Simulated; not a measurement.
## How the smearing shapes the phonons of LaTe (Fm-3m)

Does LaTe (Fm-3m) have a Kohn anomaly or a soft branch that a wide smearing hides?

Program: an electronic-structure code. Level of theory: DFT PBEsol, scalar-relativistic, plane waves, PAW. Results are calculated unless marked as measured.

### 1. The structure

Symmetry: Fm-3m, No. 225, cubic system. The conventional cell has a = 6.436 Å, b = 6.436 Å, c = 6.436 Å, α = 90.00°, β = 90.00°, γ = 90.00°. Nearest to La lie 6 Te at 3.22 Å. Te has 6 La at 3.22 Å nearest. Farther neighbours and most contacts between anions are not listed.

### 2. Relaxing cell and atoms

The structure is brought to rest under this functional.

File input.yaml:

```yaml
crystal:
  lattice:
    - [0.0, 3.218, 3.218]
    - [3.218, 0.0, 3.218]
    - [3.218, 3.218, 0.0]
  atoms:
    - { symbol: La, position: [0.0, 0.0, 0.0] }
    - { symbol: Te, position: [0.5, 0.5, 0.5] }
kpoints:
  mp_grid: { grid: [8, 8, 8] }
hamiltonian:
  xc: pbesol
scf:
  occupations: { method: gaussian, width: 0.1 }
output:
  forces: true
  stress: true
  eigenvalues: true
  write_density: true
  write_potential: true
  elf: true
  volumetric_format: npy
relax:
  adjacent_minimum: "off"
  f_tol: 0.005
  max_steps: 80
  cell: { stress_tol: 0.05 }
```

The run is started by

```sh
dft run input.yaml --threads 4 --pin off --max-ram 8192MiB --backend cpu --events-out ev --progress --plain --runs-dir out
```

Numbers of over 12 decimals in the logs are rounded to 6 here.

Output:

```text
[the first part of the log is left out]
  E_xc         = -262.460836
  E_vxc        = -252.496445  (∫ρ·V_xc dr)
  E_paw        = -9915.303319  (= ΣΔE_a)
  E_vpaw       = -447.769557  (= ΣTr[D̂ρ^β])
  E_aug_tail   = -0.000220  (compensation charges beyond the density's cutoff)
  E_ewald      = -2378.585866
  E_core_change = 0.544325  (= ΣΔE_core)
  E_smearing   = -0.009382  (= −TS)
  E_closure    = 0.000000  (closes the sum)
  Σ components = -13065.993334   (vs F -13065.993334, Δ=0.00e0)
--- Forces (eV/Å), atoms counted from 1 ---
  atom   1  La    -0.00000000     0.00000000     0.00000000
  atom   2  Te     0.00000000    -0.00000000    -0.00000000
  max |Σ_I F_I| component: 7.31e-29 eV/Å
--- Stress (GPa, compression-positive) ---
       -0.035578      -0.000000      -0.000000
       -0.000000      -0.035578      -0.000000
       -0.000000      -0.000000      -0.035578
  P = ⅓ Tr σ = -0.0356 GPa (-0.356 kbar)
--- Band table (eV; the first three rows and the last of 29) ---
  k-point 0: bands = ["-25.7088", "-25.7088", "-25.6844", "-25.6844", "-25.6844", "-21.6878", "-5.3407", "-5.3407", "-5.3407", "-0.7205", "9.3730", "9.3730", "9.3730", "11.6286", "11.6286", "11.6286", "12.3247", "12.3247"]
  k-point 1: bands = ["-25.7089", "-25.7089", "-25.6844", "-25.6843", "-25.6843", "-21.6841", "-5.4294", "-5.3424", "-5.3424", "-0.5505", "8.6996", "8.9919", "8.9919", "11.6610", "11.8231", "11.8231", "12.6702", "12.6702"]
  k-point 2: bands = ["-25.7090", "-25.7090", "-25.6843", "-25.6841", "-25.6841", "-21.6752", "-5.6259", "-5.3465", "-5.3465", "-0.1406", "7.5665", "8.3545", "8.3545", "11.8016", "12.2826", "12.2826", "12.9759", "12.9759"]
  k-point 28: bands = ["-25.7115", "-25.7087", "-25.6840", "-25.6840", "-25.6833", "-21.6499", "-5.5648", "-5.5648", "-5.5246", "-0.0545", "7.6116", "8.1620", "8.1620", "12.1215", "12.1215", "12.9927", "12.9927", "13.0405"]
--- Relaxed structure (3 steps of the walk, 3 accepted, 1 SCFs on fresh bases) ---
  F+E_penalty+E_count = -13065.99333409 eV   max|allowed force component| = 3.997e-29 eV/Å   (the final SCF, on the basis selected at the relaxed cell)
  cell:  # Å, volume = 65.3250 Å³
    - [0, 3.196562, 3.196562]
    - [3.196562, 0, 3.196562]
    - [3.196562, 3.196562, 0]
  atoms:
    - { symbol: La, position: [0, 0, 0] }
    - { symbol: Te, position: [0.500000, 0.500000, 0.500000] }
```

Run time: 2.7 s. Hardware: 4 threads of Arm Neoverse V2, shared host; peak memory 0.41 GiB.

Relaxation path:

| step | energy less that of the first step (eV) | largest force component (eV/Å) | pressure (GPa) | volume (Å³) |
| --- | --- | --- | --- | --- |
| 1 | 0.0000 | 0.0000 | -1.21 | 66.65 |
| 2 | -0.0023 | 0.0000 | 1.01 | 64.27 |
| 3 | -0.0054 | 0.0000 | -0.04 | 65.32 |
| 4 | -0.0053 | 0.0000 | -0.04 | 65.32 |

The log counts 1 steps on a newly chosen plane-wave basis, not all of them marked here; energy and pressure can jump at such steps.

| conventional cell, symmetrised | before | after | change |
| --- | --- | --- | --- |
| a (Å) | 6.436 | 6.393 | -0.7 % |
| b (Å) | 6.436 | 6.393 | -0.7 % |
| c (Å) | 6.436 | 6.393 | -0.7 % |
| volume (Å³/atom) | 33.32 | 32.66 | -2.0 % |

The relaxed structure:

```cif
data_structure
_symmetry_space_group_name_H-M 'P 1'
_symmetry_Int_Tables_number 1
_cell_length_a 4.5206
_cell_length_b 4.5206
_cell_length_c 4.5206
_cell_angle_alpha 60.000
_cell_angle_beta 60.000
_cell_angle_gamma 60.000
_cell_volume 65.32
loop_
_atom_site_label
_atom_site_type_symbol
_atom_site_fract_x
_atom_site_fract_y
_atom_site_fract_z
_atom_site_occupancy
La1 La 0.00000 0.00000 0.00000 1
Te2 Te 0.50000 0.50000 0.50000 1
```

Numbers from this step:

```
pressure          : -0.03558 GPa
volume per atom   : 32.66 Å³
metallic on mesh  : yes
gap on the k-mesh : 0 eV
```

ELF in the ac plane of the conventional cell at fractional y = 0.000, with atoms of La and Te within 0.2 Å of it. It is the smooth field of the valence electrons, not physical close to the nuclei.

Ten even steps from '_' (0.05) to '@' (0.81), each cell a mean:
```
::##@@++::****--____..++##==::%%@@==
%%@@%%--::**##++--::==**##--..**@@@@
%%##==....++####****####**--__::**%%
--::..__..--++********++==..____..::
====--::......::::::::........----==
######++::__..--++++==::__..==**####
++**####--..==%%@@@@@@**::..++##**++
..--**##==::##@@##++%%@@==::**##==..
__..++##==--%%%%::__++@@++::****::__
__..++##==::%%@@==::##@@++::****--__
::==**##--..**@@@@%%@@%%--::**##++--
**####**--__::**%%%%##==....++####**
****++==..____..::--::..__..--++****
::::........----======--::......::::
++==::__..==**##########++::__..--++
@@@@**::..++##**++++**####--..==%%@@
++%%@@==::**##==....--**##==::##@@##
__++@@++::****::____..++##==--%%%%::
```
Columns run along a (6.4 Å), rows up along c (6.4 Å), edges of the conventional cell, whose origin can differ from the input's. Atoms in or near the plane, at fractional coordinates: La at (0.00, 0.00), La at (0.50, 0.50), Te at (0.50, 0.00), Te at (0.00, 0.50).

Electrostatic potential energy in the ac plane of the conventional cell at fractional y = 0.000, with atoms of La and Te within 0.2 Å of it. With pseudopotentials it is smooth inside the atoms' cores, unlike the true potential.

Ten even steps from '0' (-35 eV) to '9' (35 eV), each cell a mean:
```
201466459984565301
003566535644666420
345666654445666543
556666666666666665
666666666666666666
556666654455666665
445666531124566544
864565400002566448
984565302401466469
984565301201466459
644666420003566535
445666543345666654
666666665556666666
666666666666666666
455666665556666654
124566544445666531
002566448864565400
401466469984565302
```
Columns run along a (6.4 Å; values clipped at the 3rd and 97th percentile), rows up along c (6.4 Å), edges of the conventional cell, whose origin can differ from the input's. Atoms in or near the plane, at fractional coordinates: La at (0.00, 0.00), La at (0.50, 0.50), Te at (0.50, 0.00), Te at (0.00, 0.50).

Valence density in the ac plane of the conventional cell at fractional y = 0.000, with atoms of La and Te within 0.2 Å of it. It is the smooth field of the valence electrons, not physical close to the nuclei.

Values in e/Å³, 10 rows by 16 columns, each cell a mean:
```
 2  1  1  0  0  0  2  6  8  3  1  0  0  0  1  2
 1  1  0  0  0  0  0  1  1  0  0  0  0  0  0  1
 0  0  0  0  0  0  0  0  0  0  0  0  0  0  0  0
 1  1  0  0  0  0  1  1  1  1  0  0  0  0  1  1
12  5  1  0  0  1  1  2  2  2  1  0  0  0  2  9
 8  3  1  0  0  0  1  2  2  1  1  0  0  0  2  6
 1  0  0  0  0  0  0  1  1  1  0  0  0  0  0  1
 0  0  0  0  0  0  0  0  0  0  0  0  0  0  0  0
 1  1  0  0  0  0  1  1  1  1  0  0  0  0  1  1
 2  2  1  0  0  0  2  9 12  5  1  0  0  1  1  2
```
Columns run along a (6.4 Å), rows up along c (6.4 Å), edges of the conventional cell, whose origin can differ from the input's. Atoms in or near the plane, at fractional coordinates: La at (0.00, 0.00), La at (0.50, 0.50), Te at (0.50, 0.00), Te at (0.00, 0.50).

The largest force is now zero by symmetry and the largest stress component 0.036 GPa, small enough for phonons.

### 3. Wavevectors along a line: Fermi–Dirac smearing of 0.1 eV

Each wavevector is solved by itself, so no interpolation smooths a dip of the branch.

File input.yaml:

```yaml
crystal:
  lattice:
    - [0.0, 3.1965619706, 3.1965619706]
    - [3.1965619706, 0.0, 3.1965619706]
    - [3.1965619706, 3.1965619706, 0.0]
  atoms:
    - { symbol: La, position: [0.0, 0.0, 0.0] }
    - { symbol: Te, position: [0.5, 0.5, 0.5] }
kpoints:
  mp_grid: { grid: [16, 16, 16] }
hamiltonian:
  xc: pbesol
scf:
  occupations: { method: fermi_dirac, width: 0.1 }
output:
  eigenvalues: true
phonons:
  method: dfpt
  qpoints:
    - [0, 0, 0]
    - [0.0625, 0.0, 0.0625]
    - [0.1875, 0.0, 0.1875]
    - [0.3125, 0.0, 0.3125]
    - [0.4375, 0.0, 0.4375]
```

Output:

```text
[...]
Crystal: 2 atoms, lattice volume = 65.325 Å³
Basis set: ecut = 420 eV, 1243 PW (Γ), exchange–correlation on 64×64×64 points (8 copies of the dense FFT grid, shifted against one another)
Bands: 18, of which v1, the nominal top of the filled ones, is band 14 counted from 1 (13 counted from 0)
Symmetry: 48 space group operations
k-points: 145 of 4096
[...]
SCF iter   1: F=—  HF=-13066.019481 eV  |F-HF|=—  |Δ(HF+E_count)|=         —  Δρ=2.13e-3  dr2=4.29e-3  ethr=1.77e-3  ⟨swp⟩=5.7  Hψ=26130  notcnv=0
automatic band count: the SCF goes on with 22 bands, as 18 were too few: the levels above may hold too much charge
[...]
SCF iter   2: F=—  HF=-13066.017240 eV  |F-HF|=—  |Δ(HF+E_count)|=   2.24e-3  Δρ=1.31e-3  dr2=1.67e-3  ethr=1.59e-5  ⟨swp⟩=2.0  Hψ=6515  notcnv=0
[...]
SCF iter   9: F=-13066.016905 eV  HF=-13066.016905 eV  |F-HF|=3.64e-12  |Δ(HF+E_count)|=  4.00e-11  Δρ=4.81e-8  dr2=1.59e-12  ethr=1.00e-12  ⟨swp⟩=6.1  Hψ=12749  notcnv=0
SCF 1 converged in 9 iterations: F = -13066.016905 eV  dr2 = 1.59e-12
[...]
NSCF: frozen V_eff on 145 k-points
WARN: eigensolver did not converge in 9 slots of this pass, the one above among them; of largest residual over every band (k=109): 1 band(s) unlocked (lowest unlocked band 21, counted from 0; max residual 5.12e-4 eV among the unlocked bands, 5.12e-4 eV over every band); of lowest unlocked band (k=43): band 21
[...]
DFPT response loops at q = (0, 0, 0) (fractional): preconditioner auto → Kerker (q_TF=auto, 2.355 Å⁻¹) (partly filled bands, converged f_vac=0.000); β = 1.00, the filter's whole step (`scf.mixing.beta` (0.50) is not read by the response loops under this deck's `scf.mixing.preconditioner`; to damp them name `kerker` or `kerker_dos`, under which they read `scf.mixing.beta`, and type it under 1.00, their step now; both keys bind the ground state too); Broyden in place of MSR1
[...]
SCF converged after 9 iterations
Free energy (F): -13066.016905 eV
[...]
Internal energy: -13065.972112 eV  (E = F + TS)
E sigma→0 (E₀):  -13065.994508 eV
Entropy (-TS):   -0.044793 eV (-22.397 meV/atom)
Fermi energy:    11.638268 eV
[...]
--- Band table (eV; the first three rows and the last of 145) ---
  k-point 0: bands = [... 10 lower, 9.3727, 9.3727, 9.3727, 11.6299, 11.6299, 11.6299, 12.3266, 12.3266, ... 4 higher]
  k-point 1: bands = [... 10 lower, 9.1740, 9.2616, 9.2616, 11.6427, 11.6828, 11.6828, 12.4361, 12.4361, ... 4 higher]
  k-point 2: bands = [... 10 lower, 8.6992, 8.9916, 8.9916, 11.6627, 11.8246, 11.8246, 12.6736, 12.6736, ... 4 higher]
  k-point 144: bands = [... 10 lower, 7.6113, 8.1619, 8.1619, 12.1243, 12.1243, 12.9993, 12.9993, 13.0470, ... 4 higher]
--- Phonons (Γ-DFPT): 2 representative perturbations + reference (Σ response iterations 6) ---
  ASR residual: 7.925e-5 → 0.000e0 eV/Å²; symmetrization residual: 1.198e-6 eV/Å²
  ASR residual per site (eV/Å²): 7.92e-5 2.44e-5
  Γ frequencies (cm⁻¹): 0.00 0.00 0.00 155.40 155.40 155.40
  non-analytic LO–TO correction: not included (Born effective charges unavailable; polar crystals: no LO–TO splitting at Γ)
--- Phonons (arbitrary-q DFPT): 5 explicit q-points ---
  q = [0, 0, 0] (of the zone-centre solve; hermiticity 4.06e-7, symmetrization 2.59e-12): -0.00 0.00 0.00 155.40 155.40 155.40
  q = [0.0625, 0, 0.0625] (4 solved perturbations in 3616 linear systems a pass and spin channel, the states on 1160 of 4096 k-point pairs; hermiticity 1.88e-6, symmetrization 2.57e-11): 7.45 7.45 31.11 152.75 155.31 155.31
[...]
sum rule: each row above includes the acoustic sum rule's correction from the zone centre's row sums; it moved no ω² by more than (0.39 cm⁻¹)²
```

Wall time 7.3 min (4 threads); peak memory 4 GiB.

Each wavevector solved by linear response. The frequency by |q| along the line:

| \|q\| along the line (Å⁻¹) | mode 1 = mode 2 (cm⁻¹) | mode 3 (cm⁻¹) | mode 4 (cm⁻¹) | mode 5 = mode 6 (cm⁻¹) |
| --- | --- | --- | --- | --- |
| 0.000 | 0 | 0 | 155 | 155 |
| 0.123 | 7.45 | 31.1 | 153 | 155 |
| 0.369 | 22.8 | 82.8 | 132 | 154 |
| 0.614 | 36.7 | 81.3 | 128 | 150 |
| 0.860 | 44.5 | 49.4 | 144 | 149 |

### 4. Phonons along a line: Fermi–Dirac smearing of 0.25 eV

Each wavevector is solved by itself, so no interpolation smooths a dip of the branch.

input.yaml, as its differences from that of step 3:

```diff
@@ -13,3 +13,3 @@
 scf:
-  occupations: { method: fermi_dirac, width: 0.1 }
+  occupations: { method: fermi_dirac, width: 0.25 }
 output:
```

Wider smearing eases the sum over k-points of a metal but moves the result away from its zero-temperature value.

Output:

```text
band count auto-derived: 20 (N_el = 27.0; filled up to band 14; 18 by the electrons, moments and atoms)
[...]
Crystal: 2 atoms, lattice volume = 65.325 Å³
Basis set: ecut = 420 eV, 1243 PW (Γ), exchange–correlation on 64×64×64 points (8 copies of the dense FFT grid, shifted against one another)
Bands: 20, of which v1, the nominal top of the filled ones, is band 14 counted from 1 (13 counted from 0)
[... 1 set-up line as in the run before ...]
k-points: 145 of 4096
[...]
SCF iter   1: F=—  HF=-13066.139184 eV  |F-HF|=—  |Δ(HF+E_count)|=         —  Δρ=3.17e-3  dr2=8.89e-3  ethr=1.77e-3  ⟨swp⟩=6.5  Hψ=56884  notcnv=0  defer=348
[...]
SCF iter  10: F=-13066.136749 eV  HF=-13066.136749 eV  |F-HF|=0.00e0  |Δ(HF+E_count)|=  3.64e-12  Δρ=1.11e-8  dr2=7.60e-14  ethr=1.00e-12  ⟨swp⟩=11.8  Hψ=26074  notcnv=0
SCF 1 converged in 10 iterations: F = -13066.136749 eV  dr2 = 7.60e-14
[...]
SCF converged after 10 iterations
Free energy (F): -13066.136749 eV
[...]
Internal energy: -13065.842546 eV  (E = F + TS)
E sigma→0 (E₀):  -13065.989648 eV
Entropy (-TS):   -0.294203 eV (-147.101 meV/atom)
Fermi energy:    11.581192 eV
[...]
--- Band table (eV; the first three rows and the last of 145) ---
  k-point 0: bands = [... 10 lower, 9.3822, 9.3822, 9.3822, 11.6461, 11.6461, 11.6461, 12.3509, 12.3509, ... 20 higher]
  k-point 1: bands = [... 10 lower, 9.1822, 9.2705, 9.2705, 11.6623, 11.7003, 11.7003, 12.4686, 12.4686, ... 20 higher]
  k-point 2: bands = [... 10 lower, 8.7052, 8.9991, 8.9991, 11.6881, 11.8456, 11.8456, 12.7342, 12.7342, ... 20 higher]
  k-point 144: bands = [... 10 lower, 7.6150, 8.1679, 8.1679, 12.1778, 12.1778, 13.1460, 13.1460, 13.1913, ... 20 higher]
[...]
ASR residual: 4.417e-4 → 0.000e0 eV/Å²; symmetrization residual: 6.108e-6 eV/Å²
  ASR residual per site (eV/Å²): 4.42e-4 5.30e-5
  Γ frequencies (cm⁻¹): 0.00 0.00 0.00 153.06 153.06 153.06
[...]
--- Phonons (arbitrary-q DFPT): 5 explicit q-points ---
[...]
```

Run time: 12 min. Hardware: 4 threads; peak memory 4.6 GiB; 46 min of CPU time.

Each wavevector solved by linear response. Table of frequency by |q| along the line:

| \|q\| along the line (Å⁻¹) | mode 1 = mode 2 (cm⁻¹) | mode 3 (cm⁻¹) | mode 4 (cm⁻¹) | mode 5 = mode 6 (cm⁻¹) |
| --- | --- | --- | --- | --- |
| 0.000 | 0 | 0 | 153 | 153 |
| 0.123 | 7.68 | 31.1 | 151 | 153 |
| 0.369 | 22.7 | 83.2 | 131 | 152 |
| 0.614 | 35.5 | 84.0 | 128 | 149 |
| 0.860 | 42.6 | 49.6 | 144 | 148 |

Against step 3 (now smearing width 0.25 eV), the free energy moves by -59.9 meV an atom.

### 5. Wavevectors along a line: Fermi–Dirac smearing of 0.04 eV

Each wavevector is solved by itself, so no interpolation smooths a dip of the branch.

input.yaml, as its differences from that of step 4:

```diff
@@ -13,3 +13,3 @@
 scf:
-  occupations: { method: fermi_dirac, width: 0.25 }
+  occupations: { method: fermi_dirac, width: 0.04 }
 output:
```

Narrower smearing comes nearer the zero-temperature value but asks more of the mesh.

Output:

```text
[...]
Crystal: 2 atoms, lattice volume = 65.325 Å³
Basis set: ecut = 420 eV, 1243 PW (Γ), exchange–correlation on 64×64×64 points (8 copies of the dense FFT grid, shifted against one another)
Bands: 18, of which v1, the nominal top of the filled ones, is band 14 counted from 1 (13 counted from 0)
[... 1 set-up line as in the run before ...]
k-points: 145 of 4096
[...]
SCF iter   1: F=—  HF=-13066.001153 eV  |F-HF|=—  |Δ(HF+E_count)|=         —  Δρ=2.32e-3  dr2=4.99e-3  ethr=1.77e-3  ⟨swp⟩=6.0  Hψ=12393  notcnv=0
[...]
SCF iter   9: F=-13065.998094 eV  HF=-13065.998094 eV  |F-HF|=5.46e-12  |Δ(HF+E_count)|=  4.18e-11  Δρ=5.32e-8  dr2=1.55e-12  ethr=1.00e-12  ⟨swp⟩=6.0  Hψ=12103  notcnv=0
SCF 1 converged in 9 iterations: F = -13065.998094 eV  dr2 = 1.55e-12
[...]
SCF converged after 9 iterations
Free energy (F): -13065.998094 eV
[...]
Internal energy: -13065.991080 eV  (E = F + TS)
E sigma→0 (E₀):  -13065.994587 eV
Entropy (-TS):   -0.007014 eV (-3.507 meV/atom)
Fermi energy:    11.647495 eV
[...]
--- Band table (eV; the first three rows and the last of 145) ---
  k-point 0: bands = [... 10 lower, 9.3718, 9.3718, 9.3718, 11.6281, 11.6281, 11.6281, 12.3239, 12.3239]
  k-point 1: bands = [... 10 lower, 9.1732, 9.2608, 9.2608, 11.6405, 11.6808, 11.6808, 12.4324, 12.4324]
  k-point 2: bands = [... 10 lower, 8.6987, 8.9909, 8.9909, 11.6598, 11.8223, 11.8223, 12.6667, 12.6667]
  k-point 144: bands = [... 10 lower, 7.6110, 8.1613, 8.1613, 12.1182, 12.1182, 12.9833, 12.9833, 13.0312]
[...]
ASR residual: 5.979e-5 → 0.000e0 eV/Å²; symmetrization residual: 3.113e-6 eV/Å²
  ASR residual per site (eV/Å²): 3.77e-5 5.98e-5
  Γ frequencies (cm⁻¹): 0.00 0.00 0.00 155.88 155.88 155.88
[...]
--- Phonons (arbitrary-q DFPT): 5 explicit q-points ---
[...]
```

Wall time 6.8 min (4 threads); peak memory 3.6 GiB; 26 min of CPU time.

Each wavevector solved by linear response. The frequency by |q| along the line:

| \|q\| along the line (Å⁻¹) | mode 1 = mode 2 (cm⁻¹) | mode 3 (cm⁻¹) | mode 4 (cm⁻¹) | mode 5 = mode 6 (cm⁻¹) |
| --- | --- | --- | --- | --- |
| 0.000 | 0 | 0 | 156 | 156 |
| 0.123 | 7.18 | 31.1 | 153 | 156 |
| 0.369 | 22.7 | 82.5 | 132 | 154 |
| 0.614 | 36.8 | 81.4 | 128 | 151 |
| 0.860 | 44.9 | 50.8 | 144 | 149 |

Against step 3 (now smearing width 0.04 eV), the free energy moves by +9.4 meV an atom.

### 6. Smearing and the soft branch

The lowest frequency by |q| along the line:

| \|q\| along the line (Å⁻¹) | fermi dirac 0.1 eV, k 16x16x16 (cm⁻¹) | fermi dirac 0.25 eV, k 16x16x16 (cm⁻¹) | fermi dirac 0.04 eV, k 16x16x16 (cm⁻¹) |
| --- | --- | --- | --- |
| 0.000 | 0 | 0 | 0 |
| 0.123 | 7.45 | 7.68 | 7.18 |
| 0.369 | 22.8 | 22.7 | 22.7 |
| 0.614 | 36.7 | 35.5 | 36.8 |
| 0.860 | 44.5 | 42.6 | 44.9 |

### 7. What came out

```
phonon run of the rows without a label of their own         : PBEsol, k 16×16×16
lowest branch at the last solved point, Fermi–Dirac 0.1 eV  : 44.5 cm⁻¹ at |q| = 0.86 Å⁻¹
lowest branch at the last solved point, Fermi–Dirac 0.25 eV : 42.6 cm⁻¹ at |q| = 0.86 Å⁻¹
lowest branch at the last solved point, Fermi–Dirac 0.04 eV : 44.9 cm⁻¹ at |q| = 0.86 Å⁻¹
```

**Reading.** No branch softens by more than 4 % of the top frequency as the smearing narrows, so no anomaly that hangs on the smearing shows at these points. The line holds 5 wavevectors, so a narrow dip between them would be missed. Between Fermi–Dirac 0.25 eV and Fermi–Dirac 0.04 eV the largest change, with modes counted by rank of frequency, is in mode 5 at |q| = 0.123 Å⁻¹, from 153 to 156 cm⁻¹. Where branches cross, a count by rank can hide a softening. At the narrowest width the k mesh may not resolve the Fermi surface, so part of the change can be mesh noise.

[Logs are printed without paths, hosts, clocks, repeated set-up lines and the standing remarks that a program may print on its own settings, such as how far it seeks lower states.]

[Hosts, paths, dates, database ids (printed as entryN), source tags and the programs' standing remarks are cut or masked in the printed files.]
